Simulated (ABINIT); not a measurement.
# MgF2 (Sellaite): G0W0 with ABINIT, start to end, part 2 of 3

How does a plane-wave GW calculation on MgF2 (Sellaite) run from the first input to the gap?

ABINIT 10.8.3; PBE and many-body steps on it, plane waves. Known limits of the many-body steps: not at the basis limit; coarse k mesh.

So far. Step 2 (Ground state): The gap is direct, at Γ.

**3. Bands along the symmetry lines**

Level of this step: DFT, PBE, plane waves, norm-conserving pseudopotentials (ABINIT).

Levels along a band path, at the cheap level, show where the edges lie and whether the meshes to come will hold them.

Contents of run.abi:

```
acell 3*1.0 Angstrom
rprim 
  4.625000000000 0.000000000000 0.000000000000
  0.000000000000 4.625000000000 0.000000000000
  0.000000000000 0.000000000000 3.052000000000
ntypat 2
znucl 12 9
natom 6
typat 1 1 2 2 2 2
xred 
  0.000000000000 0.000000000000 0.000000000000
  0.500000000000 0.500000000000 0.500000000000
  0.303000000000 0.303000000000 0.000000000000
  0.197000000000 0.803000000000 0.500000000000
  0.697000000000 0.697000000000 0.000000000000
  0.803000000000 0.197000000000 0.500000000000
pp_dirpath "pseudos"
pseudos "Mg.upf, F.upf"
ecut 38
iscf -2
irdden 1
kptopt 0
nkpt 75
kpt 
  0.00000000 0.00000000 0.00000000
  0.00000000 0.06250000 0.00000000
  0.00000000 0.12500000 0.00000000
  0.00000000 0.18750000 0.00000000
  0.00000000 0.25000000 0.00000000
  0.00000000 0.31250000 0.00000000
  0.00000000 0.37500000 0.00000000
  0.00000000 0.43750000 0.00000000
  0.00000000 0.50000000 0.00000000
  0.06250000 0.50000000 0.00000000
  0.12500000 0.50000000 0.00000000
  0.18750000 0.50000000 0.00000000
  0.25000000 0.50000000 0.00000000
  0.31250000 0.50000000 0.00000000
  0.37500000 0.50000000 0.00000000
  0.43750000 0.50000000 0.00000000
  0.50000000 0.50000000 0.00000000
  0.43750000 0.43750000 0.00000000
  0.37500000 0.37500000 0.00000000
  0.31250000 0.31250000 0.00000000
  0.25000000 0.25000000 0.00000000
  0.18750000 0.18750000 0.00000000
  0.12500000 0.12500000 0.00000000
  0.06250000 0.06250000 0.00000000
  0.00000000 0.00000000 0.00000000
  0.00000000 0.00000000 0.06250000
  0.00000000 0.00000000 0.12500000
  0.00000000 0.00000000 0.18750000
  0.00000000 0.00000000 0.25000000
  0.00000000 0.00000000 0.31250000
  0.00000000 0.00000000 0.37500000
  0.00000000 0.00000000 0.43750000
  0.00000000 0.00000000 0.50000000
  0.00000000 0.06250000 0.50000000
  0.00000000 0.12500000 0.50000000
  0.00000000 0.18750000 0.50000000
  0.00000000 0.25000000 0.50000000
  0.00000000 0.31250000 0.50000000
  0.00000000 0.37500000 0.50000000
  0.00000000 0.43750000 0.50000000
  0.00000000 0.50000000 0.50000000
  0.06250000 0.50000000 0.50000000
  0.12500000 0.50000000 0.50000000
  0.18750000 0.50000000 0.50000000
  0.25000000 0.50000000 0.50000000
  0.31250000 0.50000000 0.50000000
  0.37500000 0.50000000 0.50000000
  0.43750000 0.50000000 0.50000000
  0.50000000 0.50000000 0.50000000
  0.43750000 0.43750000 0.50000000
  0.37500000 0.37500000 0.50000000
  0.31250000 0.31250000 0.50000000
  0.25000000 0.25000000 0.50000000
  0.18750000 0.18750000 0.50000000
  0.12500000 0.12500000 0.50000000
  0.06250000 0.06250000 0.50000000
  0.00000000 0.00000000 0.50000000
  0.00000000 0.50000000 0.00000000
  0.00000000 0.50000000 0.06250000
  0.00000000 0.50000000 0.12500000
  0.00000000 0.50000000 0.18750000
  0.00000000 0.50000000 0.25000000
  0.00000000 0.50000000 0.31250000
  0.00000000 0.50000000 0.37500000
  0.00000000 0.50000000 0.43750000
  0.00000000 0.50000000 0.50000000
  0.50000000 0.50000000 0.00000000
  0.50000000 0.50000000 0.06250000
  0.50000000 0.50000000 0.12500000
  0.50000000 0.50000000 0.18750000
  0.50000000 0.50000000 0.25000000
  0.50000000 0.50000000 0.31250000
  0.50000000 0.50000000 0.37500000
  0.50000000 0.50000000 0.43750000
  0.50000000 0.50000000 0.50000000
istwfk *1
nband 31
nbdbuf 2
tolwfr 1e-08
nstep 40
prtwf 0
prtvol 0
indata_prefix "in"
outdata_prefix "out"
tmpdata_prefix "tmp"
```

Run with:

```sh
$ OMP_NUM_THREADS=1 mpirun -n 4 abinit run.abi > log
```

Numbers of over 12 decimals in the logs are rounded to 6 here.

What it wrote:

```text
.Version 10.8.3 of ABINIT. v10.8.2 released Aug 2026.

 Symmetries : space group P4_2/m n m (#136); Bravais tP (primitive tetrag.)
[... echo of the input left out ...]
== DATASET  1 ==================================================================
-   mpi_nproc: 4, omp_nthreads: 1 (-1 if OMP is not activated)

--- !DatasetInfo
iteration_state: {dtset: 1, }
dimensions: {natom: 6, nkpt: 75, mband: 31, nsppol: 1, nspinor: 1, nspden: 1, mpw: 4968, }
cutoff_energies: {ecut:  38.0, pawecutdg:  -1.0, }
electrons: {nelect:   4.80000000E+01, charge:   0.00000000E+00, occopt:   1.00000000E+00, tsmear:   1.00000000E-02, }

 Real(R)+Recip(G) space primitive vectors, cartesian coordinates (Bohr,Bohr^-1):
 R(1)=  8.7399833  0.0000000  0.0000000  G(1)=  0.1144167  0.0000000  0.0000000
 R(2)=  0.0000000  8.7399833  0.0000000  G(2)=  0.0000000  0.1144167  0.0000000
 R(3)=  0.0000000  0.0000000  5.7674441  G(3)=  0.0000000  0.0000000  0.1733870
 Unit cell volume ucvol=  4.4055954E+02 bohr^3
 Angles (23,13,12)=  9.00000000E+01  9.00000000E+01  9.00000000E+01 degrees

 getcut: wavevector=  0.0000  0.0000  0.0000  ngfft=  50  50  36
         ecut(hartree)=     38.000   => boxcut(ratio)=   2.06159

--- Pseudopotential description ------------------------------------------------
- Mg Generated using ONCVPSP code by D. R. Hamann
- 12.00000  10.00000  171031                  znucl, zion, pspdat
12 -101130 1 -1 1510                          pspcod,pspxc,lmax,lloc,mmax
     nproj     2     2     0
  pspatm : epsatm=    9.22893308
         --- l  ekb(1:nproj) -->
             0    2.250005   -0.808630
             1   -6.469357   -2.503313
 pspatm: atomic psp has been read  and splines computed

- F Generated using ONCVPSP code by D. R. Hamann
-  9.00000   7.00000  171031                  znucl, zion, pspdat
12 -101130 2 -1 832                           pspcod,pspxc,lmax,lloc,mmax
     nproj     2     2     1
  pspatm : epsatm=    4.87625608
         --- l  ekb(1:nproj) -->
             0    6.519403    1.070094
[...]
2   -2.441503
 pspatm: atomic psp has been read  and splines computed

--------------------------------------------------------------------------------

================================================================================
 prteigrs : about to open file out_EIG
 Non-SCF case, kpt    1 (  0.00000  0.00000  0.00000), residuals and eigenvalues=
  7.90E-09  3.22E-09  2.21E-09  5.28E-09  1.87E-09  3.58E-09  8.69E-09  7.06E-10
  3.42E-09  1.44E-09  5.64E-09  3.27E-09  2.13E-09  4.60E-09  3.68E-09  6.32E-09
  4.52E-09  3.06E-09  1.50E-09  4.99E-09  1.77E-09  1.99E-09  3.33E-09  2.00E-09
  1.68E-09  4.85E-09  8.32E-09  4.51E-09  4.80E-09  1.89E-06  2.80E-09
 -2.6028E+00 -2.6028E+00 -1.3826E+00 -1.3826E+00 -1.3815E+00 -1.3815E+00
 -1.3814E+00 -1.3813E+00 -7.5687E-01 -7.2649E-01 -7.2649E-01 -7.2411E-01
[...]
-4.9024E-02 -4.9024E-02 -1.9680E-02 -1.9680E-02 -1.5197E-02 -1.5197E-02
  4.9354E-01  4.9354E-01  4.9420E-01  4.9420E-01  5.4090E-01  5.4143E-01
  5.5699E-01

--- !ResultsGS
iteration_state: {dtset: 1, }
comment   : Summary of ground state results
lattice_vectors:
- [  8.7399833,   0.0000000,   0.0000000, ]
- [  0.0000000,   8.7399833,   0.0000000, ]
- [  0.0000000,   0.0000000,   5.7674441, ]
lattice_lengths: [   8.73998,    8.73998,    5.76744, ]
lattice_angles: [ 90.000,  90.000,  90.000, ] # degrees, (23, 13, 12)
lattice_volume:   4.4055954E+02
convergence: {deltae:  0.000E+00, res2:  0.000E+00, residm:  9.997E-09, diffor:  0.000E+00, }
etotal    :  -2.17847797E+02
entropy   :   0.00000000E+00
fermie    :   2.49386953E-03
cartesian_stress_tensor: null
pressure_GPa: null
xred      :
- [  0.0000E+00,   0.0000E+00,   0.0000E+00, Mg]
- [  5.0000E-01,   5.0000E-01,   5.0000E-01, Mg]
- [  3.0300E-01,   3.0300E-01,   0.0000E+00,  F]
- [  1.9700E-01,   8.0300E-01,   5.0000E-01,  F]
- [  6.9700E-01,   6.9700E-01,   0.0000E+00,  F]
- [  8.0300E-01,   1.9700E-01,   5.0000E-01,  F]
cartesian_forces: null
force_length_stats: {min: null, max: null, mean: null, }

 Integrated electronic density in atomic spheres:
 ------------------------------------------------
 Atom  Sphere_radius  Integrated_density
[...]
================================================================================

 ----iterations are completed or convergence reached----

 Mean square residual over all n,k,spin=   45.050E-10; max=  99.966E-10
 reduced coordinates (array xred) for    6 atoms
[...]
0.697000000000      0.697000000000      0.000000000000
       0.803000000000      0.197000000000      0.500000000000

 cartesian coordinates (angstrom) at end:
    1      0.000000     0.000000     0.000000
    2      2.312500     2.312500     1.526000
    3      1.401375     1.401375     0.000000
    4      0.911125     3.713875     1.526000
    5      3.223625     3.223625     0.000000
    6      3.713875     0.911125     1.526000
 length scales=  1.889726125908  1.889726125908  1.889726125908 bohr
              =  1.000000000000  1.000000000000  1.000000000000 angstroms
 prteigrs : about to open file out_EIG
 Eigenvalues (hartree) for nkpt=  75  k points:
 kpt#   1, nband= 31, wtk=  1.00000, kpt=  0.0000  0.0000  0.0000 (reduced coord)
[...]
kpt#   2, nband= 31, wtk=  1.00000, kpt=  0.0000  0.0625  0.0000 (reduced coord)
[...]
kpt#   3, nband= 31, wtk=  1.00000, kpt=  0.0000  0.1250  0.0000 (reduced coord)
[...]
kpt#  74, nband= 31, wtk=  1.00000, kpt=  0.5000  0.5000  0.4375 (reduced coord)
[...]
0.48828    0.48828    0.48938    0.48938    0.54825    0.54889    0.56146
 kpt#  75, nband= 31, wtk=  1.00000, kpt=  0.5000  0.5000  0.5000 (reduced coord)
[...]
-0.73211   -0.73211   -0.72582   -0.72582   -0.13499   -0.13499   -0.10798   -0.10798
  -0.05138   -0.05138   -0.04902   -0.04902   -0.01968   -0.01968   -0.01520   -0.01520
   0.49354    0.49354    0.49420    0.49420    0.54090    0.54143    0.55699

== END DATASET(S) ==============================================================
================================================================================

 -outvars: echo values of variables after computation  --------
            nband          31
             nkpt          75
          spgroup         136
 [... the other variables as echoed above ...]

 Calculation completed.
```

Run time: 84 s. Hardware: 4 MPI ranks of Arm Neoverse N1, shared host; peak memory 0.43 GiB.

This step gave:

```yaml
gap: 7.152 eV
k_of_the_valence_top: 0, 0, 0
k_of_the_conduction_bottom: 0, 0, 0
least_direct_gap: 7.152 eV
```

The gap is 7.152 eV, as in the run before at this level.

Electronic bands along the path, in eV, zero at the top of the highest filled band:

```csv
point,band 21,band 22,band 23,band 24,band 25,band 26,band 27,band 28
Γ,-0.74,-0.33,-0.33,0.00,7.15,12.31,12.31,13.82
halfway,-0.82,-0.81,-0.37,-0.14,7.89,11.31,12.70,13.96
X,-0.98,-0.98,-0.38,-0.38,9.55,9.55,13.56,13.56
halfway,-1.07,-1.07,-0.51,-0.51,10.04,10.04,12.75,12.75
M,-0.95,-0.95,-0.77,-0.77,11.25,11.25,11.34,11.34
halfway,-1.06,-0.89,-0.49,-0.27,8.53,11.69,11.76,13.78
Γ,-0.74,-0.33,-0.33,0.00,7.15,12.31,12.31,13.82
halfway,-1.61,-0.52,-0.52,-0.30,8.78,13.54,13.54,14.10
Z,-1.14,-1.14,-0.85,-0.85,11.88,11.88,15.02,15.02
halfway,-0.94,-0.94,-0.76,-0.76,12.17,12.17,14.51,14.51
R,-0.73,-0.73,-0.66,-0.66,12.79,12.79,13.49,13.49
halfway,-0.71,-0.71,-0.57,-0.57,12.95,12.95,13.52,13.52
A,-0.60,-0.60,-0.48,-0.48,13.36,13.36,13.38,13.38
halfway,-0.87,-0.76,-0.70,-0.69,12.36,12.45,14.29,14.54
Z,-1.14,-1.14,-0.85,-0.85,11.88,11.88,15.02,15.02
jump to X,-0.98,-0.98,-0.38,-0.38,9.55,9.55,13.56,13.56
halfway,-0.92,-0.92,-0.47,-0.47,10.71,10.71,14.62,14.62
R,-0.73,-0.73,-0.66,-0.66,12.79,12.79,13.49,13.49
jump to M,-0.95,-0.95,-0.77,-0.77,11.25,11.25,11.34,11.34
halfway,-0.69,-0.69,-0.63,-0.63,12.15,12.15,12.21,12.21
A,-0.60,-0.60,-0.48,-0.48,13.36,13.36,13.38,13.38
```

**4. Empty states on the mesh, 2×2×4 mesh, 54 bands**

The sums over transitions need many empty states on a uniform mesh; this step solves for them.

Contents of run.abi:

```
acell 3*1.0 Angstrom
rprim 
  4.625000000000 0.000000000000 0.000000000000
  0.000000000000 4.625000000000 0.000000000000
  0.000000000000 0.000000000000 3.052000000000
ntypat 2
znucl 12 9
natom 6
typat 1 1 2 2 2 2
xred 
  0.000000000000 0.000000000000 0.000000000000
  0.500000000000 0.500000000000 0.500000000000
  0.303000000000 0.303000000000 0.000000000000
  0.197000000000 0.803000000000 0.500000000000
  0.697000000000 0.697000000000 0.000000000000
  0.803000000000 0.197000000000 0.500000000000
pp_dirpath "pseudos"
pseudos "Mg.upf, F.upf"
ecut 38
ngkpt 2 2 4
nshiftk 1
shiftk 0 0 0
kptopt 1
chksymbreak 0
iscf -2
irdden 1
istwfk *1
nband 54
nbdbuf 4
tolwfr 1e-09
nstep 60
prtvol 0
indata_prefix "in"
outdata_prefix "out"
tmpdata_prefix "tmp"
```

What it wrote:

```text
.Version 10.8.3 of ABINIT. v10.8.2 released Aug 2026.

 Symmetries : space group P4_2/m n m (#136); Bravais tP (primitive tetrag.)
[... echo of the input left out ...]
== DATASET  1 ==================================================================
-   mpi_nproc: 4, omp_nthreads: 1 (-1 if OMP is not activated)

--- !DatasetInfo
iteration_state: {dtset: 1, }
dimensions: {natom: 6, nkpt: 9, mband: 54, nsppol: 1, nspinor: 1, nspden: 1, mpw: 4960, }
cutoff_energies: {ecut:  38.0, pawecutdg:  -1.0, }
electrons: {nelect:   4.80000000E+01, charge:   0.00000000E+00, occopt:   1.00000000E+00, tsmear:   1.00000000E-02, }

 Real(R)+Recip(G) space primitive vectors, cartesian coordinates (Bohr,Bohr^-1):
 R(1)=  8.7399833  0.0000000  0.0000000  G(1)=  0.1144167  0.0000000  0.0000000
 R(2)=  0.0000000  8.7399833  0.0000000  G(2)=  0.0000000  0.1144167  0.0000000
 R(3)=  0.0000000  0.0000000  5.7674441  G(3)=  0.0000000  0.0000000  0.1733870
 Unit cell volume ucvol=  4.4055954E+02 bohr^3
 Angles (23,13,12)=  9.00000000E+01  9.00000000E+01  9.00000000E+01 degrees

 getcut: wavevector=  0.0000  0.0000  0.0000  ngfft=  50  50  36
         ecut(hartree)=     38.000   => boxcut(ratio)=   2.06159

--- Pseudopotential description ------------------------------------------------
- Mg Generated using ONCVPSP code by D. R. Hamann
- 12.00000  10.00000  171031                  znucl, zion, pspdat
12 -101130 1 -1 1510                          pspcod,pspxc,lmax,lloc,mmax
     nproj     2     2     0
  pspatm : epsatm=    9.22893308
         --- l  ekb(1:nproj) -->
             0    2.250005   -0.808630
             1   -6.469357   -2.503313
 pspatm: atomic psp has been read  and splines computed

- F Generated using ONCVPSP code by D. R. Hamann
-  9.00000   7.00000  171031                  znucl, zion, pspdat
12 -101130 2 -1 832                           pspcod,pspxc,lmax,lloc,mmax
     nproj     2     2     1
  pspatm : epsatm=    4.87625608
         --- l  ekb(1:nproj) -->
             0    6.519403    1.070094
[...]
2   -2.441503
 pspatm: atomic psp has been read  and splines computed

--------------------------------------------------------------------------------

================================================================================
 prteigrs : about to open file out_EIG
 Non-SCF case, kpt    1 (  0.00000  0.00000  0.00000), residuals and eigenvalues=
  7.37E-10  9.73E-10  9.85E-11  7.47E-11  8.74E-11  5.44E-11  7.57E-11  1.04E-10
  7.38E-10  3.32E-10  8.61E-10  9.16E-10  3.51E-10  2.14E-10  1.34E-10  3.37E-10
  1.12E-10  1.27E-10  1.70E-10  2.43E-10  1.66E-10  4.89E-10  5.44E-10  1.54E-10
[...]
3.67E-10  5.62E-10  7.25E-10  1.11E-08  2.32E-10  1.96E-05
 -2.6028E+00 -2.6028E+00 -1.3826E+00 -1.3826E+00 -1.3815E+00 -1.3815E+00
 -1.3814E+00 -1.3813E+00 -7.5687E-01 -7.2649E-01 -7.2649E-01 -7.2411E-01
[...]
1.0773E+00  1.0883E+00  1.1465E+00  1.1870E+00  1.2206E+00  1.2207E+00
 prteigrs : prtvol=0 or 1, do not print more k-points.

--- !ResultsGS
iteration_state: {dtset: 1, }
comment   : Summary of ground state results
lattice_vectors:
- [  8.7399833,   0.0000000,   0.0000000, ]
- [  0.0000000,   8.7399833,   0.0000000, ]
- [  0.0000000,   0.0000000,   5.7674441, ]
lattice_lengths: [   8.73998,    8.73998,    5.76744, ]
lattice_angles: [ 90.000,  90.000,  90.000, ] # degrees, (23, 13, 12)
lattice_volume:   4.4055954E+02
convergence: {deltae:  0.000E+00, res2:  0.000E+00, residm:  9.966E-10, diffor:  0.000E+00, }
etotal    :  -2.17847797E+02
entropy   :   0.00000000E+00
fermie    :   2.49386953E-03
cartesian_stress_tensor: null
pressure_GPa: null
xred      :
- [  0.0000E+00,   0.0000E+00,   0.0000E+00, Mg]
- [  5.0000E-01,   5.0000E-01,   5.0000E-01, Mg]
- [  3.0300E-01,   3.0300E-01,   0.0000E+00,  F]
- [  1.9700E-01,   8.0300E-01,   5.0000E-01,  F]
- [  6.9700E-01,   6.9700E-01,   0.0000E+00,  F]
- [  8.0300E-01,   1.9700E-01,   5.0000E-01,  F]
cartesian_forces: null
force_length_stats: {min: null, max: null, mean: null, }

 Integrated electronic density in atomic spheres:
 ------------------------------------------------
 Atom  Sphere_radius  Integrated_density
[...]
================================================================================

 ----iterations are completed or convergence reached----

 Mean square residual over all n,k,spin=   36.979E-11; max=  99.661E-11
 reduced coordinates (array xred) for    6 atoms
[...]
0.697000000000      0.697000000000      0.000000000000
       0.803000000000      0.197000000000      0.500000000000

 cartesian coordinates (angstrom) at end:
    1      0.000000     0.000000     0.000000
    2      2.312500     2.312500     1.526000
    3      1.401375     1.401375     0.000000
    4      0.911125     3.713875     1.526000
    5      3.223625     3.223625     0.000000
    6      3.713875     0.911125     1.526000
 length scales=  1.889726125908  1.889726125908  1.889726125908 bohr
              =  1.000000000000  1.000000000000  1.000000000000 angstroms
 prteigrs : about to open file out_EIG
 Eigenvalues (hartree) for nkpt=   9  k points:
 kpt#   1, nband= 54, wtk=  0.06250, kpt=  0.0000  0.0000  0.0000 (reduced coord)
[...]
0.68437    0.72592    0.80770    0.81067    0.83841    0.84460    0.84460    0.85406
   0.91655    0.99302    0.99302    1.04060    1.04060    1.04683    1.06557    1.07728
   1.07728    1.08829    1.14655    1.18700    1.22063    1.22072
 prteigrs : prtvol=0 or 1, do not print more k-points.

== END DATASET(S) ==============================================================
================================================================================

 -outvars: echo values of variables after computation  --------
            nband          54
             nkpt           9
          spgroup         136
 [... the other variables as echoed above ...]

 Calculation completed.
```

Elapsed: 25 s, on 4 MPI ranks; peak memory 0.3 GiB.

Numbers from this step:

| Item | Value |
| --- | --- |
| gap | 7.152 eV |
| k of the valence top | 0, 0, 0 |
| k of the conduction bottom | 0, 0, 0 |
| least direct gap | 7.152 eV |
| k points computed | 9 |
| lowest point of the top converged band, above the valence top | 29.55 eV |

On this mesh the gap is 7.152 eV.

(Continued in part 3 of 3.)

[Paths, hosts, dates, memory and timing lines, banners, echoed tables and standing remarks are left out of the program output.]

[Logs are printed without paths, hosts, clocks, repeated set-up lines and the standing remarks that a program may print on its own settings, such as how far it seeks lower states.]

[Runs of the session that timed out or met a known fault of the program may be left out.]

[Hosts, paths, dates, database ids (printed as entryN), source tags and the programs' standing remarks are cut or masked in the printed files.]

[G0W0 gaps are taken among the corrected bands and points alone; a level outside them can change the order at an edge.]

[Where the unnamed code stands beside ABINIT at settings called matched, ABINIT's density can come from a denser mesh and the files from another edition; pairs whose starting gaps differed by over 0.03 eV were left out, so agreement reads better than it is.]
